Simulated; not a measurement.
# What CeN (Fm-3m) distorts into

Wanted: the energy along a soft mode of CeN (Fm-3m) and the structure at the end.

Main program and level: unnamed code; DFT PBEsol+U, scalar-relativistic, plane waves, PAW.

The database entry behind the starting cell differs from later determinations by our own check (0.1 to 0.3 % short, probably kX units), so it need not match the best structure at ambient conditions.

In doubt: a part-filled 4f shell, where there is one, can sit in one of many states, so energies may not be the lowest and differences between runs may mislead; derivatives with an open 4f shell can jump between states, which bears on forces and vibrations.

### Step 1. Set-up

The structure is cubic, space group Fm-3m (No. 225). The conventional cell has a = 5.183 Å, b = 5.183 Å, c = 5.183 Å, α = 90.00°, β = 90.00°, γ = 90.00°. Nearest to Ce lie 6 N at 2.59 Å. N has 6 Ce at 2.59 Å nearest. Farther neighbours and most contacts between anions are not listed.

### Step 2. The dispersion

The cell comes from relaxations at this level that are not shown. Stability and thermal properties need the whole zone. Linear response on a 4×4×4 q mesh gives force constants as far as a supercell of that size would.

input.yaml reads:

```yaml
crystal:
  lattice:
    - [0.0, 2.5914317827, 2.5914317827]
    - [2.5914317827, 0.0, 2.5914317827]
    - [2.5914317827, 2.5914317827, 0.0]
  atoms:
    - { symbol: Ce, position: [0.0, 0.0, 0.0], spin: 1.02 }
    - { symbol: "N", position: [0.5, 0.5, 0.5] }
kpoints:
  mp_grid: { grid: [16, 16, 16] }
hamiltonian:
  xc: pbesol
  hubbard: { sites: [{ species: Ce, l: f, u_eff: 5.0 }] }
scf:
  occupations: { method: gaussian, width: 0.15 }
  convergence: { dr2_threshold: 1.0e-10 }
output:
  eigenvalues: true
  populations: true
magnetization:
  spin_polarized: true
phonons:
  method: dfpt
  qmesh: [4, 4, 4]
  temperatures: { t_max: 1000, t_step: 50 }
  qpath:
    path:
      - [[0.0, 0.0, 0.0], [0.5, 0.0, 0.5], [0.625, 0.25, 0.625]]
      - [[0.375, 0.375, 0.75], [0.0, 0.0, 0.0], [0.5, 0.5, 0.5], [0.5, 0.25, 0.75], [0.5, 0.0, 0.5]]
    npoints: 10
```

Command:

```bash
dft run input.yaml --threads 4 --pin off --max-ram 14336MiB --backend cpu --events-out ev --progress --plain --runs-dir out
```

Numbers of over 12 decimals in the logs are rounded to 6 here.

The program printed:

```text
Ce: projections on atomic orbitals take those of the free atom [Kr 4d10] 4f1 5s2 5p6 5d1 6s2, of charge +0.00 (hamiltonian.pseudopotentials.projection_atoms); the dataset's partial waves leave at most 1.4e-5 of an orbital's norm unspanned inside its sphere
N: projections on atomic orbitals take those of the free atom [He] 2s2 2p3, of charge +0.00 (hamiltonian.pseudopotentials.projection_atoms); the dataset's partial waves leave at most 9.3e-9 of an orbital's norm unspanned inside its sphere
band count auto-derived: 19, from the close of a first SCF at 14 (N_el = 17.0; filled up to band 9; 14 by the electrons, moments and atoms)
Engine: dft, aarch64-unknown-linux-gnu
Pseudopotentials: kind: paw
Pseudopotential: Ce, paw, valence charge 12, recommended cutoff 420 eV (normal), Ce.paw
Pseudopotential: N, paw, valence charge 5, recommended cutoff 420 eV (normal), N.paw
Functional definition: PBEsol
  exchange = pbesol_x
  correlation = pbesol_c
Crystal: 2 atoms, lattice volume = 34.806 Å³
Basis set: ecut = 420 eV, 701 PW (Γ), exchange–correlation on 50×50×50 points (8 copies of the dense FFT grid, shifted against one another)
Bands: 22, of which v1, the nominal top of the filled ones, is band 9 counted from 1 (8 counted from 0)
Symmetry: 48 space group operations
Space group: Fm-3m (ITA 225), of the structure as read, at distance tolerance 3.3e-5 Å
Magnetic group: BNS 225.116 (UNI 1618), of the structure as read, at distance tolerance 3.3e-5 Å
k-points: 145 of 4096
Non-local potential: Ce, projectors of the file, l = 0: 3, l = 1: 2, l = 2: 2, l = 3: 3
Non-local potential: N, projectors of the file, l = 0: 2, l = 1: 2, l = 2: 1
PAW form: soft (Blöchl's): semilocal exchange-correlation on the pseudo side does not see the compensation charge
PAW frozen core: Ce, regenerated for the run's functional, and the local potential with it (the file was generated under x = pbe(κ = 0.804, μ = 0.219515), c = pbe(β = 0.066725))
PAW frozen core: N, regenerated for the run's functional, and the local potential with it (the file was generated under x = pbe(κ = 0.804, μ = 0.219515), c = pbe(β = 0.066725))
PAW one-centre angular grid: Ce, 590 points (default); XC on 64 Gauss nodes
PAW one-centre angular grid: N, 110 points (default); XC on 64 Gauss nodes
Initial density: superposition of atomic densities (chi_scale 0.1, normalization cell, long waves kept (reshape's long-wave potential 0.00 eV rms))
Initial wavefunctions: pseudopotential atomic-orbital guess
Functional: x = pbesol(κ = 0.804, μ = 0.123457), c = pbesol(β = 0.046)
Initial density: handed on by an earlier stage of this run
SCF 1 converged in 9 iterations: F = -6865.084144 eV  dr2 = 2.14e-12
  greatest PAW one-centre occupation: 0.982 electrons in one spin orbital (limit 2), on the Ce atom at site 0 (counted from 0), in its partial waves of l = 0
Bands: 19, of which v1, the nominal top of the filled ones, is band 9 counted from 1 (8 counted from 0)
k-points: 349 of 4096 (irreducible under 8 space group operations, time reversal used)
Initial density: read from a saved state, or passed on in memory by an earlier SCF of this step, an earlier step, the calling program or the single point that the run made first
Stability of the state it starts from, as read at its close in the collinear treatment: not read negative (Ritz values of 1 − χ₀K, real part plus size of imaginary part, from 0.52 to 0.87, by its mixing steps under the symmetry group of the SCF that read it); nothing settles its magnetic order
Starting moments: Σ|m| = 1.02 μB on 1 of 2 sites; this step starts from the density that it was given
iter 1 solved again at ethr=9.42e-9 eV; its pass at ethr=3.10e-3 eV (dr2=1.60e-6 eV) is discarded
SCF iter   1: F=—  HF=-6865.084144 eV  |F-HF|=—  |Δ(HF+E_count)|=         —  Δρ=3.87e-7 (↑2.18e-7 ↓3.87e-7)  dr2=2.96e-11  dr2_m=2.15e-11  M=1.003 μB ∫|m|=1.099 μB  β_m=0.30  ethr=9.42e-9  ⟨swp⟩=3.9  Hψ=106815  notcnv=0
eigensolver tolerance schedule: the retry pair's looser diagonalisation over-reported the residual by 54076.74 of it (diagonalisation noise at 0.20 of the residual, at the tolerance the schedule requests for it); recorded, not acted on — ethr = c·dr2/N_el stays at c = 1.0e-1
preconditioner: auto → none  [metal: Δε(μ)=0.143 eV  Ē_g=13.628 eV  σ=0.150 eV  W_gap=0.47  n_scr=8 (ndim 8)  ℏωp=24.4 eV  f_vac=0.004  D(μ)=0.11/eV (n_scr^D=0)]
SCF iter   2: F=-6865.084144 eV  HF=-6865.084144 eV  |F-HF|=1.64e-11  |Δ(HF+E_count)|=  9.67e-10  Δρ=3.17e-7 (↑3.17e-7 ↓9.51e-8)  dr2=4.55e-11  dr2_m=1.03e-11  M=1.003 μB ∫|m|=1.099 μB  ethr=1.00e-12  ⟨swp⟩=9.4  Hψ=61740  notcnv=0
SCF 2 converged in 2 iterations: F = -6865.084144 eV  dr2 = 4.55e-11
Bands: 14, of which v1, the nominal top of the filled ones, is band 9 counted from 1 (8 counted from 0)
iter 1 solved again at ethr=5.34e-9 eV; its pass at ethr=3.10e-3 eV (dr2=9.07e-7 eV) is discarded
SCF iter   1: F=—  HF=-6865.084144 eV  |F-HF|=—  |Δ(HF+E_count)|=         —  Δρ=3.80e-7 (↑1.28e-7 ↓3.80e-7)  dr2=4.84e-11  dr2_m=1.63e-11  M=1.003 μB ∫|m|=1.099 μB  β_m=0.30  ethr=5.34e-9  ⟨swp⟩=4.1  Hψ=35804  notcnv=0
preconditioner: auto → none  [metal: Δε(μ)=0.143 eV  Ē_g=12.764 eV  σ=0.150 eV  W_gap=0.47  n_scr=8 (ndim 8)  ℏωp=24.4 eV  f_vac=0.004  D(μ)=0.11/eV (n_scr^D=0)]
SCF iter   2: F=—  HF=-6865.084144 eV  |F-HF|=—  |Δ(HF+E_count)|=   3.74e-8  Δρ=5.00e-7 (↑5.00e-7 ↓2.51e-7)  dr2=2.57e-10  dr2_m=6.84e-12  M=1.003 μB ∫|m|=1.099 μB  β_m=0.30  ethr=1.00e-12  ⟨swp⟩=4.5  Hψ=11434  notcnv=0
SCF iter   3: F=-6865.084144 eV  HF=-6865.084144 eV  |F-HF|=3.82e-11  |Δ(HF+E_count)|=  5.82e-11  Δρ=3.03e-7 (↑3.03e-7 ↓7.06e-8)  dr2=5.68e-11  dr2_m=6.12e-12  M=1.003 μB ∫|m|=1.099 μB  ethr=1.00e-12  ⟨swp⟩=1.0  Hψ=9972  notcnv=0
SCF 3, on 14 bands, converged in 3 iterations: F = -6865.084144 eV; the run's SCF on all bands comes behind
iter 1 solved again at ethr=9.28e-9 eV; its pass at ethr=3.10e-3 eV (dr2=1.58e-6 eV) is discarded
SCF iter   1: F=—  HF=-6865.084144 eV  |F-HF|=—  |Δ(HF+E_count)|=         —  Δρ=2.38e-7 (↑2.38e-7 ↓1.54e-7)  dr2=7.48e-12  dr2_m=1.06e-11  M=1.003 μB ∫|m|=1.099 μB  β_m=0.30  ethr=9.28e-9  ⟨swp⟩=3.9  Hψ=44336  notcnv=0
eigensolver tolerance schedule: the retry pair's looser diagonalisation over-reported the residual by 210675.22 of it (diagonalisation noise at 1.71 of the residual, at the tolerance the schedule requests for it); recorded, not acted on — ethr = c·dr2/N_el stays at c = 1.0e-1
SCF iter   2: F=-6865.084144 eV  HF=-6865.084144 eV  |F-HF|=7.28e-12  |Δ(HF+E_count)|=   2.91e-8  Δρ=2.08e-7 (↑2.08e-7 ↓4.49e-8)  dr2=1.73e-11  dr2_m=4.08e-12  M=1.003 μB ∫|m|=1.099 μB  ethr=1.00e-12  ⟨swp⟩=6.1  Hψ=17980  notcnv=0
SCF 4 converged in 2 iterations: F = -6865.084144 eV  dr2 = 1.73e-11
phonons: the bands overlap, so this run is a metal and interpolates without the dipole-dipole term. If the crystal is really an insulator or semiconductor, its LO-TO splitting is missing
DFPT response loops at Γ: preconditioner auto → Kerker (q_TF=auto, 2.421 Å⁻¹) (partly filled bands, converged f_vac=0.004); β = 1.00, the filter's whole step (`scf.mixing.beta` (0.30) is not read by the response loops under this deck's `scf.mixing.preconditioner`; to damp them name `kerker` or `kerker_dos`, under which they read `scf.mixing.beta`, and type it under 1.00, their step now; both keys bind the ground state too); Broyden in place of MSR1
NSCF: frozen V_eff on 145 k-points
NSCF: frozen V_eff on 1632 k-points
DFPT response loops at q = (0, 0, 0.25) (fractional): preconditioner auto → Kerker (q_TF=auto, 2.421 Å⁻¹) (partly filled bands, converged f_vac=0.004); β = 1.00, the filter's whole step (`scf.mixing.beta` (0.30) is not read by the response loops under this deck's `scf.mixing.preconditioner`; to damp them name `kerker` or `kerker_dos`, under which they read `scf.mixing.beta`, and type it under 1.00, their step now; both keys bind the ground state too); Anderson in place of MSR1
NSCF: frozen V_eff on 834 k-points
DFPT response loops at q = (0, 0, -0.5) (fractional): mixed as the last ones told, above
NSCF: frozen V_eff on 1296 k-points
DFPT response loops at q = (0, 0.25, 0.25) (fractional): mixed as the last ones told, above
NSCF: frozen V_eff on 4352 k-points
DFPT response loops at q = (0, 0.25, -0.5) (fractional): mixed as the last ones told, above
NSCF: frozen V_eff on 2320 k-points
DFPT response loops at q = (0, 0.25, -0.25) (fractional): mixed as the last ones told, above
NSCF: frozen V_eff on 698 k-points
DFPT response loops at q = (0, -0.5, -0.5) (fractional): mixed as the last ones told, above
NSCF: frozen V_eff on 1178 k-points
DFPT response loops at q = (0.25, -0.5, -0.25) (fractional): mixed as the last ones told, above
SCF converged after 2 iterations
Magnetization: 1.0027 μB (9.0014 up, 7.9986 down)
Absolute magnetization: 1.0819 μB (∫|ρ↑−ρ↓|, with the PAW one-centre terms)
Spin contamination: 0.0034 ħ² per cell (⟨S²⟩ above its minimum at these occupations)
Per-site moments (μB) at R_I (Å): [(0.927979, 1.068966), (-0.033792, 1.068966)]
Free energy (F): -6865.084144 eV
Harris-Foulkes:  -6865.084144 eV  (|F-HF|=1.64e-11)
Internal energy: -6865.082931 eV  (E = F + TS)
E sigma→0 (E₀):  -6865.083537 eV
Entropy (-TS):   -0.001214 eV (-0.607 meV/atom)
Fermi energy:    12.864573 eV
--- Per-component energies (eV) ---
  E_band       = 25.911873
  E_kinetic    = 499.224559
  E_local      = -471.549216  (includes V_loc(G=0)·N_el)
  E_nonlocal   = 7.153094
  E_hartree    = 150.470362
  E_xc         = -281.524054
  E_vxc        = -323.443935  (∫ρ·V_xc dr)
  E_hubbard    = 0.393096  (on-site DFT+U / exact-exchange correction)
  E_vhub       = -1.964756  (the Hubbard potential's part of the band-sum identity)
  E_paw        = -5511.469268  (= ΣΔE_a)
  E_vpaw       = 15.551390  (= ΣTr[D̂ρ^β])
  E_aug_tail   = 0.000085  (compensation charges beyond the density's cutoff)
  E_ewald      = -1258.035982
  E_core_change = 0.254394  (= ΣΔE_core)
  E_smearing   = -0.001214  (= −TS)
  E_closure    = 0.000000  (closes the sum)
  Σ components = -6865.084144   (vs F -6865.084144, Δ=0.00e0)
--- Band table (eV; the first three rows and the last of 698) ---
  k-point 0 ↑: bands = [... 5 lower, 11.8512, 12.5656, 12.5656, 12.5656, 15.4563, 15.4563, 15.4563, 16.6119, ... 6 higher]
  k-point 1 ↑: bands = [... 5 lower, 11.8549, 12.3765, 12.4509, 12.4509, 15.4929, 15.5360, 15.5360, 16.8215, ... 6 higher]
  k-point 2 ↑: bands = [... 5 lower, 11.7846, 12.0003, 12.1552, 12.1552, 15.5913, 15.7628, 15.7628, 17.3555, ... 6 higher]
  k-point 348 ↓: bands = [... 5 lower, 10.8735, 12.3460, 12.3460, 15.9756, 15.9756, 17.9049, 17.9049, 17.9996, ... 6 higher]
Occupation matrices written to <dir>
--- Phonons (Γ-DFPT): 2 representative perturbations + reference, on 349 of 4096 k-points (Σ response iterations 20) ---
  k mesh reduced under 8 symmetry operations, with k and −k counted as one. Each operation leaves every solved perturbation unchanged. A smaller set is not considered because the run has a Hubbard term
  ASR residual: 3.118e-4 → 0.000e0 eV/Å²; symmetrization residual: 5.353e-7 eV/Å²
  ASR residual per site (eV/Å²): 2.25e-5 3.12e-4
  Γ frequencies (cm⁻¹): -144.80 -144.80 -144.80 0.00 0.00 0.00
--- Phonons (arbitrary-q DFPT): 8 irreducible q on the 4×4×4 mesh ---
  q = [0.0000, 0.0000, 0.0000] (star 1, of the zone-centre solve; hermiticity 1.09e-6, symmetrization 6.01e-13): -144.80 -144.80 -144.80 -0.00 0.00 0.00
  q = [0.0000, 0.0000, 0.2500] (star 8, 2 solved perturbations in 2176 linear systems a pass and spin channel, the states on 816 of 4096 k-point pairs; hermiticity 2.13e-10, symmetrization 3.14e-13): 66.39 66.39 146.93 219.54 219.54 444.03
  q = [0.0000, 0.0000, -0.5000] (star 4, 2 solved perturbations in 1098 linear systems a pass and spin channel, the states on 417 of 4096 k-point pairs; hermiticity 2.26e-14, symmetrization 3.68e-13): 91.98 91.98 214.55 296.50 296.50 470.74
  q = [0.0000, 0.2500, 0.2500] (star 6, 4 solved perturbations in 1808 linear systems a pass and spin channel, the states on 648 of 4096 k-point pairs; hermiticity 8.22e-12, symmetrization 3.60e-14): 77.14 77.14 136.07 157.52 157.52 405.85
  q = [0.0000, 0.2500, -0.5000] (star 24, 4 solved perturbations in 6272 linear systems a pass and spin channel, the states on 2176 of 4096 k-point pairs; hermiticity 4.10e-10, symmetrization 1.41e-13): 102.34 123.20 175.83 240.67 273.22 383.52
  q = [0.0000, 0.2500, -0.2500] (star 12, 4 solved perturbations in 3336 linear systems a pass and spin channel, the states on 1160 of 4096 k-point pairs; hermiticity 1.68e-10, symmetrization 1.86e-13): 91.82 118.16 178.45 239.42 284.15 435.44
  q = [0.0000, -0.5000, -0.5000] (star 3, 4 solved perturbations in 970 linear systems a pass and spin channel, the states on 349 of 4096 k-point pairs; hermiticity 1.42e-11, symmetrization 1.15e-13): 98.54 98.54 135.39 160.18 160.18 259.41
  q = [0.2500, -0.5000, -0.2500] (star 6, 4 solved perturbations in 1749 linear systems a pass and spin channel, the states on 589 of 4096 k-point pairs; hermiticity 1.21e-11, symmetrization 3.34e-14): 138.67 138.67 142.70 248.26 248.26 341.02
  sum rule: each row above includes the acoustic sum rule's correction from the zone centre's row sums; it moved no ω² by more than (2.46 cm⁻¹)²
  mesh force constants: q→R imaginary residual 1.91e-18; ASR residual 3.118e-4 → 0.000e0 eV/Å²; symmetrization residual 1.066e-14 eV/Å²
  interpolated dispersion: 62 rows × 6 modes
  density of states and harmonic sums: on the 24×24×24 q-mesh, interpolated from the force constants of a 4×4×4 supercell (no non-analytic term)
  largest difference from the sums on the solved wave vectors: F 1.47e-2 eV, S 2.05e-5 and C_V 5.90e-6 eV/K
  zero-point energy: 0.076585 eV/cell   skipped modes (ω ≤ 0): 31, of them read as no rigid motion or as one in doubt: 28 (2.640e-2 modes/cell left out, lowest -144.80 cm⁻¹)   left out of the sums: 4.44e-3 of the cell's modes: C_V's classical limit lies that fraction below 3 k_B per atom; for a crystal, a wire or a layer, F and S can be off by more, and a phonons.interpolated_qmesh denser along its periods is the remedy for the sampling
--- Löwdin populations: 2 sites ---
  site symbol       q [e]    m [muB]
     0     Ce     11.3451     1.0400
     1      N      5.6229    -0.0391
  spilling = 0.001882 (of n_electrons = 17.000000)
```

Wall time 27 min (4 threads of Arm Neoverse V1, shared host); peak memory 10 GiB; 1.5 h of CPU time.

The column dr2 measures how far the density is from self-consistency, as an energy; F and HF (Harris–Foulkes) agree once it is small.

This step gave:

```
magnetization                                           : 1.003 μB
absolute magnetization                                  : 1.082 μB
site moments                                            : 0.9280, -0.03379 μB
volume per atom                                         : 17.40 Å³
gap on the k-mesh                                       : 0 eV
sum-rule residual before enforcement                    : 3.12e-4 eV/Å²
lowest frequency on the path                            : -144.8 cm⁻¹
point group                                             : m-3m
highest frequency on the path or at a solved wavevector : 485.5 cm⁻¹
highest optical mode at the zone centre (no LO-TO term) : -144.8 cm⁻¹
lowest optical zone-centre mode                         : -144.8 cm⁻¹
lowest mode on the q mesh (acoustic modes at Γ apart)   : -144.8 cm⁻¹
```

Frequencies (cm⁻¹) solved at each irreducible wavevector; negative means imaginary. Frequencies by wavevector, by row:

```csv
q in reciprocal lattice units,star,mode 1,mode 2,mode 3,mode 4,mode 5,mode 6
0 0 0,1,-144.8,-144.8,-144.8,0,0,0
0 0 0.25,8,66.4,66.4,146.9,219.5,219.5,444
0 0 -0.5,4,92,92,214.6,296.5,296.5,470.7
0 0.25 0.25,6,77.1,77.1,136.1,157.5,157.5,405.9
0 0.25 -0.5,24,102.3,123.2,175.8,240.7,273.2,383.5
0 0.25 -0.25,12,91.8,118.2,178.4,239.4,284.1,435.4
0 -0.5 -0.5,3,98.5,98.5,135.4,160.2,160.2,259.4
0.25 -0.5 -0.25,6,138.7,138.7,142.7,248.3,248.3,341
```

Interpolated from a 4×4×4 q mesh. The phonon branches at the labelled points (cm⁻¹):

```csv
point,branch 1,branch 2,branch 3,branch 4,branch 5,branch 6
Γ,-145,-145,-145,0,0,0
halfway,77,77,136,158,158,406
X,98,98,135,160,160,259
halfway,108,129,140,186,230,259
U,111,142,159,240,255,334
jump to K,111,142,159,240,255,334
halfway,74,97,158,225,254,446
Γ,-145,-145,-145,0,0,0
halfway,66,66,147,220,220,444
L,92,92,215,296,296,471
halfway,104,120,190,273,276,412
W,139,139,143,248,248,341
halfway,121,130,142,210,258,266
X,98,98,135,160,160,259
```

The phonon branches as a text plot (rows in cm⁻¹):

```
    472 |                                    *******
    446 |                      **           *       *
    420 |                    **  *                   **
    394 |    ****           *              *           *
    367 |        *         *                            *
    341 |                 *       **                     ***
    315 |   *     **     *                *                 *
    289 |                   ****               ********      *
    262 |           ********    *            **       **** ******
    236 |              * ** *****   *                     *** *
    210 |  *            *        *          *  *******       **
    183 |             **   *****         * *  *       **       *
    157 |    **********  **     * **        **          **      *
    131 |    ***    ***********  *         *          ***********
    105 |   *     *************** **      *      ********     ***
     78 |  * *****             ***  *       *****
     52 | ***                    *** *   * *
     26 | *                          *  * *
      0 |*                           ***
    -27 |                           *
    -53 | **                        *
    -79 |                               **
   -105 |
   -132 |**                          ****
         Γ           X  U|K            Γ         L        W     X
```

Symmetry leaves 8 wavevectors to solve. The lowest mode among them, the acoustic zeros apart, lies at Γ and is imaginary, 144.8i cm⁻¹, so the energy falls along it.

### Step 3. The mode frozen in, largest atomic shift 0 Å

The mode followed lies at Γ with frequency 144.8i cm⁻¹ and is 3-fold degenerate, the softest among the wavevectors solved. At small amplitude the distorted cell has space group no. 107 by a symmetry search on the positions. The undistorted cell that holds it gives the zero of energy on the same k mesh.

input.yaml, the sections that differ from step 2:

```yaml
scf:
  occupations: { method: gaussian, width: 0.15 }
output:
  forces: true
  stress: true
  eigenvalues: true
  populations: true
# crystal, kpoints, hamiltonian, magnetization: as in step 2
# phonons: removed
```

The program printed:

```text
[...]
band count auto-derived: 19 (N_el = 17.0; filled up to band 9; 14 by the electrons, moments and atoms)
[...]
Crystal: 2 atoms, lattice volume = 34.806 Å³
Basis set: ecut = 420 eV, 701 PW (Γ), exchange–correlation on 50×50×50 points (8 copies of the dense FFT grid, shifted against one another)
[...]
k-point 144 ↓: bands = [... 5 lower, 10.8734, 12.3460, 12.3460, 15.9756, 15.9756, 17.9048, 17.9048, 17.9995, ... 9 higher]
Occupation matrices written to <dir>
--- Löwdin populations: 2 sites ---
  site symbol       q [e]    m [muB]
     0     Ce     11.3451     1.0400
     1      N      5.6229    -0.0392
  spilling = 0.001882 (of n_electrons = 17.000000)
[key lines of the parts left out:]
SCF converged after 15 iterations (7 of them in the search for the orbital order of the open f shells)
Magnetization: 1.0027 μB (9.0014 up, 7.9986 down)
Free energy (F): -6865.084144 eV
Fermi energy:    12.864570 eV
P = ⅓ Tr σ = -0.0092 GPa (-0.092 kbar)
```

Run time: 25 s. Hardware: 4 threads; peak memory 0.67 GiB; 86 s of CPU time.

This step gave:

- site moments: 0.9280, -0.03382 μB
- pressure: -0.009231 GPa
- energy from the undistorted cell: 0 meV/atom

The cell carries a net spin moment of 1.00 μB and an absolute one of 1.08 μB.

[end of part 1 of 3]

[Logs are printed without paths, hosts, clocks, repeated set-up lines and the standing remarks that a program may print on its own settings, such as how far it seeks lower states.]

[Hosts, paths, dates, database ids (printed as entryN), source tags and the programs' standing remarks are cut or masked in the printed files.]
